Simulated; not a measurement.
# BaF2 (Fm-3m): F_i (8-fold void), q = −1

Aim: the structure, spin and electronic states of F_i (8-fold void) in BaF2 (Fm-3m) with charge −1. The model is a cell of 24 host atoms with 1 F put in.

Calculated with an electronic-structure code; plane-wave PAW DFT, PBE; relaxation and single points of a defect supercell at fixed charge in a uniform background.

## (1) The structure

The cell holds 25 atoms: 8 Ba and 17 F. Cell: a = 8.831 Å, b = 8.831 Å, c = 8.831 Å, α = 60.0°, β = 60.0°, γ = 60.0°. It derives from BaF2 (space group Fm-3m). Nearest the centre at fractional (0.250, 0.250, 0.250): F25 at 0.00 Å, F9 at 2.70 Å, F2 at 2.70 Å, F3 at 2.70 Å, F5 at 2.70 Å, F6 at 2.70 Å, F8 at 2.70 Å, F14 at 2.70 Å. The cell carries charge −1.

Known beforehand: the electronic dielectric constant, 2.34, and the static one, 9.09, computed on the host (DFPT, PBE).

The cell's shortest repeat is 8.8 Å.

## (2) Relaxation, PBE

The atoms start from small random displacements, which break the site symmetry. Forces are taken at one point at (¼, ¼, ¼). The cell holds 1 electron more than the neutral one, with a uniform background that keeps it neutral on the whole.

qm1.relax/input.yaml reads:

```yaml
crystal:
  lattice:
    - [0.0, 6.2447416, 6.2447416]
    - [6.2447416, 0.0, 6.2447416]
    - [6.2447416, 6.2447416, 0.0]
  atoms:
    - { symbol: Ba, position: [0.0, 0.0, 0.0] }
    - { symbol: F, position: [0.125, 0.125, 0.125] }
    - { symbol: F, position: [0.375, 0.375, 0.375] }
    - { symbol: Ba, position: [0.0, 0.0, 0.5] }
    - { symbol: F, position: [0.125, 0.125, 0.625] }
    - { symbol: F, position: [0.375, 0.375, 0.875] }
    - { symbol: Ba, position: [0.0, 0.5, 0.0] }
    - { symbol: F, position: [0.125, 0.625, 0.125] }
    - { symbol: F, position: [0.375, 0.875, 0.375] }
    - { symbol: Ba, position: [0.0, 0.5, 0.5] }
    - { symbol: F, position: [0.125, 0.625, 0.625] }
    - { symbol: F, position: [0.375, 0.875, 0.875] }
    - { symbol: Ba, position: [0.5, 0.0, 0.0] }
    - { symbol: F, position: [0.625, 0.125, 0.125] }
    - { symbol: F, position: [0.875, 0.375, 0.375] }
    - { symbol: Ba, position: [0.5, 0.0, 0.5] }
    - { symbol: F, position: [0.625, 0.125, 0.625] }
    - { symbol: F, position: [0.875, 0.375, 0.875] }
    - { symbol: Ba, position: [0.5, 0.5, 0.0] }
    - { symbol: F, position: [0.625, 0.625, 0.125] }
    - { symbol: F, position: [0.875, 0.875, 0.375] }
    - { symbol: Ba, position: [0.5, 0.5, 0.5] }
    - { symbol: F, position: [0.625, 0.625, 0.625] }
    - { symbol: F, position: [0.875, 0.875, 0.875] }
    - { symbol: F, position: [0.25, 0.25, 0.25] }
  host:
    repeats: [2, 2, 2]
    atoms:
      - { symbol: Ba, position: [0.0, 0.0, 0.0] }
      - { symbol: F, position: [0.25, 0.25, 0.25] }
      - { symbol: F, position: [0.75, 0.75, 0.75] }
total_charge: -1
basis:
  ecutwfc: 420
  xc_grid: 2
hamiltonian:
  xc: pbe
kpoints:
  mp_grid: { grid: [1, 1, 1], shift: [0.25, 0.25, 0.25] }
scf:
  occupations: { method: fixed }
  max_iter: 100
output:
  forces: true
  charged_corrections:
    epsilon: 2.34
    static_epsilon: 9.09
    defect_position: [0.25, 0.25, 0.25]
relax:
  f_tol: 0.02
  max_steps: 80
  random_displacement: { seed: 174 }
checkpoint:
  write: "../qm1.relax.run"
  compress: false
  write_wavefunctions: true
  write_every: 100000
```

On the command line:

```
> dft run input.yaml --threads 2 --pin off --max-ram 3768MiB --backend cpu --events-out ev --progress --plain --runs-dir out
```

Numbers of over 12 decimals in the logs are rounded to 6 here.

What it wrote:

```text
[... repeated set-up lines and file paths are left out, and long positions are rounded to six places ...]
Engine: dft, aarch64-unknown-linux-gnu
Pseudopotentials: kind: paw
Pseudopotential: Ba, paw, valence charge 10, recommended cutoff 420 eV (normal), Ba.paw
Pseudopotential: F, paw, valence charge 7, recommended cutoff 420 eV (normal), F.paw
Functional definition: PBE
  parameter kappa = 0.804
  parameter beta = 0.066725
  exchange = pbe_x(kappa = kappa, mu = beta*pi^2/3)
  correlation = pbe_c(beta = beta)
Crystal: 25 atoms, lattice volume = 487.050 Å³
Basis set: ecut = 420 eV, 9505 PW (Γ), exchange–correlation on 120×120×120 points (8 copies of the dense FFT grid, shifted against one another)
Bands: 125, of which v1, the nominal top of the filled ones, is band 100 counted from 1 (99 counted from 0)
Symmetry: 1 space group operations
k-points: 1
Non-local potential: Ba, projectors of the file, l = 0: 3, l = 1: 2, l = 2: 2, l = 3: 2
Non-local potential: F, projectors of the file, l = 0: 2, l = 1: 2, l = 2: 1
PAW form: soft (Blöchl's): semilocal exchange-correlation on the pseudo side does not see the compensation charge
PAW one-centre angular grid: Ba, 194 points (default); XC on 64 Gauss nodes
PAW one-centre angular grid: F, 110 points (default); XC on 64 Gauss nodes
Initial density: superposition of atomic densities (neutral atoms scaled as one to the charged cell's electrons: chi_scale 0, normalization atom), corrected by the library's trained network
Initial wavefunctions: pseudopotential atomic-orbital guess
Functional: x = pbe(κ = 0.804, μ = 0.219515), c = pbe(β = 0.066725)
SCF iter   1: F=—  HF=-61379.772829 eV  |F-HF|=—  |Δ(HF+E_count)|=         —  Δρ=1.27e-2  dr2=5.34e-1  ethr=1.77e-3  ⟨swp⟩=5.0  Hψ=474  notcnv=0  defer=21
preconditioner: auto → Resta (q_TF=auto, 2.352 Å⁻¹)  ε∞=3.3  [insulator: Δε(μ)=4.565 eV  Ē_g=14.938 eV  n_scr=112 (ndim 8)  ℏωp=22.8 eV  f_vac=0.128  ε∞_Penn≈3.3]
SCF iter   2: F=—  HF=-61379.633079 eV  |F-HF|=—  |Δ(HF+E_count)|=   1.40e-1  Δρ=3.47e-3  dr2=3.64e-2  ethr=2.67e-4  ⟨swp⟩=2.0  Hψ=229  notcnv=0  defer=22
SCF iter   3: F=—  HF=-61379.627226 eV  |F-HF|=—  |Δ(HF+E_count)|=   5.85e-3  Δρ=9.59e-4  dr2=8.51e-3  ethr=1.82e-5  ⟨swp⟩=3.0  Hψ=195  notcnv=0  defer=23
SCF iter   4: F=—  HF=-61379.626048 eV  |F-HF|=—  |Δ(HF+E_count)|=   1.18e-3  Δρ=3.97e-4  dr2=5.72e-4  ethr=4.26e-6  ⟨swp⟩=2.0  Hψ=185  notcnv=0  defer=23
SCF iter   5: F=—  HF=-61379.626091 eV  |F-HF|=—  |Δ(HF+E_count)|=   4.25e-5  Δρ=2.22e-4  dr2=1.60e-4  ethr=2.86e-7  ⟨swp⟩=2.0  Hψ=212  notcnv=0  defer=23
SCF iter   6: F=-61379.626126 eV  HF=-61379.626114 eV  |F-HF|=1.23e-5  |Δ(HF+E_count)|=   2.25e-5  Δρ=4.13e-5  dr2=8.05e-6  ethr=5.00e-9  ⟨swp⟩=4.0  Hψ=612  notcnv=0
SCF 1 converged in 6 iterations: F = -61379.626126 eV  dr2 = 8.05e-6
  greatest PAW one-centre occupation: 0.955 electrons in one spin orbital (limit 2), on the Ba atom at site 3 (counted from 0), in its partial waves of l = 0
relax step   1: F+E_penalty+E_count = -61379.62612581 eV  Δ(F+E_penalty+E_count) = +0.000e0 eV  max|allowed force component| = 1.268e0 eV/Å  Δτ_max = 0.0000 Å  (6 SCF iters, dr2 threshold 1.00e-5 eV, accepted)
[... the SCF cycles and remarks between the steps are left out from here to the last step ...]
relax step   2: F+E_penalty+E_count = -61380.48299660 eV  Δ(F+E_penalty+E_count) = -8.569e-1 eV  max|allowed force component| = 8.367e-1 eV/Å  Δτ_max = 0.1950 Å  (7 SCF iters, dr2 threshold 1.00e-4 eV, accepted)
relax step   3: F+E_penalty+E_count = -61380.72608238 eV  Δ(F+E_penalty+E_count) = -2.431e-1 eV  max|allowed force component| = 1.078e-1 eV/Å  Δτ_max = 0.1215 Å  (6 SCF iters, dr2 threshold 4.38e-5 eV, accepted)
relax step   4: F+E_penalty+E_count = -61380.72319556 eV  Δ(F+E_penalty+E_count) = +2.887e-3 eV  max|allowed force component| = 6.179e-2 eV/Å  Δτ_max = 0.0355 Å  (7 SCF iters, dr2 threshold 7.26e-7 eV, rejected (line search))
relax step   5: F+E_penalty+E_count = -61380.73202703 eV  Δ(F+E_penalty+E_count) = -5.945e-3 eV  max|allowed force component| = 2.598e-2 eV/Å  Δτ_max = 0.0170 Å  (7 SCF iters, accepted)
SCF iter   1: F=—  HF=-61380.741828 eV  |F-HF|=—  |Δ(HF+E_count)|=         —  Δρ=2.85e-3  dr2=1.92e-2  ethr=8.10e-5  ⟨swp⟩=6.0  Hψ=266  notcnv=0  defer=22
SCF iter   2: F=—  HF=-61380.736351 eV  |F-HF|=—  |Δ(HF+E_count)|=   5.48e-3  Δρ=1.24e-3  dr2=3.78e-3  ethr=9.61e-6  ⟨swp⟩=2.0  Hψ=212  notcnv=0  defer=23
SCF iter   3: F=—  HF=-61380.735537 eV  |F-HF|=—  |Δ(HF+E_count)|=   8.14e-4  Δρ=3.40e-4  dr2=3.07e-4  ethr=1.89e-6  ⟨swp⟩=2.0  Hψ=184  notcnv=0  defer=22
SCF iter   4: F=—  HF=-61380.735483 eV  |F-HF|=—  |Δ(HF+E_count)|=   5.42e-5  Δρ=1.19e-4  dr2=4.11e-5  ethr=1.54e-7  ⟨swp⟩=2.0  Hψ=183  notcnv=0  defer=18
SCF iter   5: F=—  HF=-61380.734402 eV  |F-HF|=—  |Δ(HF+E_count)|=   1.08e-3  Δρ=2.86e-5  dr2=3.57e-6  ethr=2.06e-8  ⟨swp⟩=2.0  Hψ=183  notcnv=0  defer=18
SCF iter   6: F=—  HF=-61380.734403 eV  |F-HF|=—  |Δ(HF+E_count)|=   1.20e-6  Δρ=9.27e-6  dr2=2.93e-7  ethr=1.78e-9  ⟨swp⟩=2.0  Hψ=199  notcnv=0  defer=18
SCF iter   7: F=-61380.734403 eV  HF=-61380.734403 eV  |F-HF|=2.39e-8  |Δ(HF+E_count)|=   2.82e-8  Δρ=3.98e-6  dr2=4.43e-8  ethr=5.00e-11  ⟨swp⟩=4.0  Hψ=429  notcnv=0
SCF 6 converged in 7 iterations: F = -61380.734403 eV  dr2 = 4.43e-8
relax step   6: F+E_penalty+E_count = -61380.73440310 eV  Δ(F+E_penalty+E_count) = -2.376e-3 eV  max|allowed force component| = 1.043e-2 eV/Å  Δτ_max = 0.0626 Å  (7 SCF iters, accepted)
NSCF: frozen V_eff on 1 k-points
the band table was solved once a step of the walk had ended and its energy, with any forces and stress, was formed, with the checks that follow a solve (658 applications of the Hamiltonian). They found nothing against the state; [...]
SCF converged after 7 iterations
Free energy (F): -61380.734403 eV
Harris-Foulkes:  -61380.734403 eV  (|F-HF|=2.39e-8)
Internal energy: -61380.734403 eV  (E = F + TS)
E sigma→0 (E₀):  -61380.734403 eV
Fermi energy:    4.135690 eV
--- Per-component energies (eV) ---
  E_band       = -838.364946
  E_kinetic    = 4883.810486
  E_local      = -13014.183386  (includes V_loc(G=0)·N_el)
  E_nonlocal   = 1703.103874
  E_hartree    = 4926.687541
  E_xc         = -2727.664158
  E_vxc        = -2856.917982  (∫ρ·V_xc dr)
  E_paw        = -45213.981369  (= ΣΔE_a)
  E_vpaw       = -1407.570107  (= ΣTr[D̂ρ^β])
  E_aug_tail   = 0.035027  (compensation charges beyond the density's cutoff)
  E_ewald      = -11938.542418
  E_smearing   = -0.000000  (= −TS)
  E_closure    = -0.000000  (closes the sum)
  E_deformation_potential = -14.670625  (in the stress; not in F)
  Σ components = -61380.734403   (vs F -61380.734403, Δ=0.00e0)
--- Forces (eV/Å), atoms counted from 1 ---
  atom   1  Ba    -0.00012110     0.00055627    -0.00150952
  atom   2  F     -0.01042695    -0.00671618    -0.00766371
  atom   3  F      0.00643935     0.00432866     0.00418410
  atom   4  Ba     0.00123256     0.00331276     0.00238325
  atom   5  F     -0.00092918    -0.00017382     0.00146902
  atom   6  F      0.00283613     0.00113329    -0.00000259
  atom   7  Ba     0.00059952     0.00155142     0.00238823
  atom   8  F     -0.00115155     0.00438980    -0.00074450
  atom   9  F      0.00280967    -0.00158923     0.00376400
  atom  10  Ba    -0.00016095    -0.00085450    -0.00249992
  atom  11  F      0.00066748     0.00455659     0.00188343
  atom  12  F     -0.00021338    -0.00383343    -0.00122200
  atom  13  Ba     0.00126809     0.00064225     0.00132641
  atom  14  F     -0.00691243     0.00532926     0.00503966
  atom  15  F      0.00595833    -0.00617242    -0.00400124
  atom  16  Ba     0.00002336     0.00199682    -0.00276450
  atom  17  F      0.00141332     0.00265603     0.00144901
  atom  18  F     -0.00210983    -0.00273892    -0.00092512
  atom  19  Ba    -0.00098843    -0.00420522     0.00138072
  atom  20  F      0.00150625     0.00477434    -0.00010903
  atom  21  F     -0.00233599    -0.00410989     0.00036726
  atom  22  Ba    -0.00076252    -0.00105111     0.00048773
  atom  23  F     -0.00055519     0.00222675     0.00042546
  atom  24  F      0.00100870    -0.00309934    -0.00068144
  atom  25  F      0.00091037    -0.00288838    -0.00439354
  max |Σ_I F_I| component: 3.12e-5 eV/Å
--- Charged-cell corrections in eV (Makov–Payne, q = -1.000 e, ε = 9.090) ---
  F (periodic)     = -61380.734403  (uncorrected; the corrections below are reported, never added to it)
  E_corr1          = +0.290763  (monopole, q²α_M/2εL)
  F Makov-Payne    = -61380.443640  (F + E_corr1; no measured alignment; for a localised charge, not one spread in a band: unchecked)
  no potential alignment in this run, which stands beside a crystal: run the host's input off dft write-host-input, and read the two finished runs by dft place-levels (neither reads a slab, a wire or a sheet, whose cell leaves a vacuum)
--- Band table (eV) ---
  k-point 0: bands = ["-20.0513", "-19.9361", "-19.9117", "-19.9111", [... 117 left out ...] "13.0575", "13.0853", "13.0868", "13.1900"]
--- Relaxed structure (6 steps of the walk, 5 accepted, 0 SCFs on fresh bases) ---
  F+E_penalty+E_count = -61380.73440310 eV   max|allowed force component| = 1.043e-2 eV/Å
  atoms:
    - { symbol: Ba, position: [-0.001594, 0.000610, 0.000683] }
    - { symbol: F, position: [0.116961, 0.119563, 0.119815] }
    - { symbol: F, position: [0.379802, 0.381992, 0.382169] }
    - { symbol: Ba, position: [0.005724, 0.007852, 0.493208] }
    - { symbol: F, position: [0.116260, 0.118654, 0.643869] }
    - { symbol: F, position: [0.379885, 0.382064, 0.857419] }
    - { symbol: Ba, position: [0.005860, 0.492887, 0.008191] }
    - { symbol: F, position: [0.116103, 0.643867, 0.118764] }
    - { symbol: F, position: [0.379692, 0.857255, 0.382420] }
    - { symbol: Ba, position: [0.006374, 0.492560, 0.492675] }
    - { symbol: F, position: [0.119379, 0.625898, 0.626057] }
    - { symbol: F, position: [0.376974, 0.874995, 0.875411] }
    - { symbol: Ba, position: [0.490441, 0.008189, 0.008480] }
    - { symbol: F, position: [0.641640, 0.118478, 0.118837] }
    - { symbol: F, position: [0.855988, 0.381703, 0.382140] }
    - { symbol: Ba, position: [0.490081, 0.008679, 0.492484] }
    - { symbol: F, position: [0.623708, 0.121615, 0.626063] }
    - { symbol: F, position: [0.872819, 0.379190, 0.875346] }
    - { symbol: Ba, position: [0.490051, 0.492210, 0.008993] }
    - { symbol: F, position: [0.623761, 0.626001, 0.121732] }
    - { symbol: F, position: [0.872853, 0.874937, 0.379577] }
    - { symbol: Ba, position: [0.498749, 0.500452, 0.500678] }
    - { symbol: F, position: [0.624144, 0.626392, 0.626470] }
    - { symbol: F, position: [0.872452, 0.874508, 0.874791] }
    - { symbol: F, position: [0.250213, 0.250917, 0.250608] }
```

Wall time 53 s (2 threads of Arm Neoverse N1, shared host); peak memory 0.68 GiB.

Step by step:

| step | energy less that of the first step (eV) | largest force component (eV/Å) |
| --- | --- | --- |
| 1 | 0.0000 | 1.2681 |
| 2 | -0.8569 | 0.8367 |
| 3 | -1.1000 | 0.1078 |
| 4 | -1.0971 | 0.0618 |
| 5 | -1.1059 | 0.0260 |
| 6 | -1.1083 | 0.0104 |

Relaxation step 4 was tried and not accepted.

The atoms that moved most (Å, from the sites as typed, ahead of the random displacement, the mean shift of all atoms taken out):

| atom | dx | dy | dz | length |
| --- | --- | --- | --- | --- |
| F3 | 0.081 | 0.081 | 0.081 | 0.141 |
| F8 | 0.072 | -0.088 | 0.070 | 0.134 |
| F14 | -0.086 | 0.072 | 0.071 | 0.133 |
| F5 | 0.071 | 0.069 | -0.087 | 0.132 |
| F6 | -0.073 | -0.073 | 0.082 | 0.132 |
| F9 | -0.072 | 0.082 | -0.074 | 0.131 |
| F2 | -0.073 | -0.076 | -0.077 | 0.131 |
| F15 | 0.079 | -0.068 | -0.069 | 0.125 |

The relaxed structure:

```xyz
25
Lattice="0.0000 6.2447 6.2447 6.2447 0.0000 6.2447 6.2447 6.2447 0.0000" Properties=species:S:1:pos:R:3 pbc="T T T"
Ba    0.0081   -0.0057   -0.0061
F     1.4949    1.4786    1.4770
F     4.7720    4.7583    4.7572
Ba    3.1290    3.1157    0.0848
F     4.7618    4.7468    1.4670
F     7.7403    7.7266    4.7582
Ba    3.1291    0.0877    3.1145
F     4.7624    1.4667    4.7458
F     7.7414    4.7592    7.7244
Ba    6.1525    3.1164    3.1157
F     7.8181    4.6551    4.6541
F    10.9308    7.8208    7.8182
Ba    0.1041    3.1156    3.1138
F     1.4820    4.7490    4.7467
F     4.7700    7.7318    7.7291
Ba    3.1296    6.1359    3.1146
F     4.6691    7.8045    4.6544
F     7.8343   10.9168    7.8185
Ba    3.1299    3.1164    6.1340
F     4.6694    4.6554    7.8044
F     7.8341    7.8211   10.9145
Ba    6.2518    6.2412    6.2398
F     7.8238    7.8098    7.8093
F    10.9239   10.9111   10.9093
F     3.1319    3.1275    3.1294
```

The largest force component ends at 0.0104 eV/Å, within the tolerance of 0.02 eV/Å. The energy fell by 1.11 eV, counted from the randomly displaced start.

Neighbours of F25 at the end:

| atom | distance (Å) |
| --- | --- |
| F14 | 2.823 |
| F3 | 2.828 |
| F8 | 2.834 |
| F6 | 2.835 |
| F5 | 2.836 |
| F9 | 2.839 |
| F15 | 2.843 |
| F2 | 2.851 |

(Continued in part 2 of 2.)

[Logs are printed without paths, hosts, clocks, repeated set-up lines and the standing remarks that a program may print on its own settings, such as how far it seeks lower states.]

[Hosts, paths, dates, database ids (printed as entryN), source tags and the programs' standing remarks are cut or masked in the printed files.]

[A defect's name tells the site on which it was built; relaxed atoms can leave that site.]

[For some hosts the program warned that the k-mesh of the response run may be too coarse for force constants and the static dielectric constant; such warnings are not shown here.]
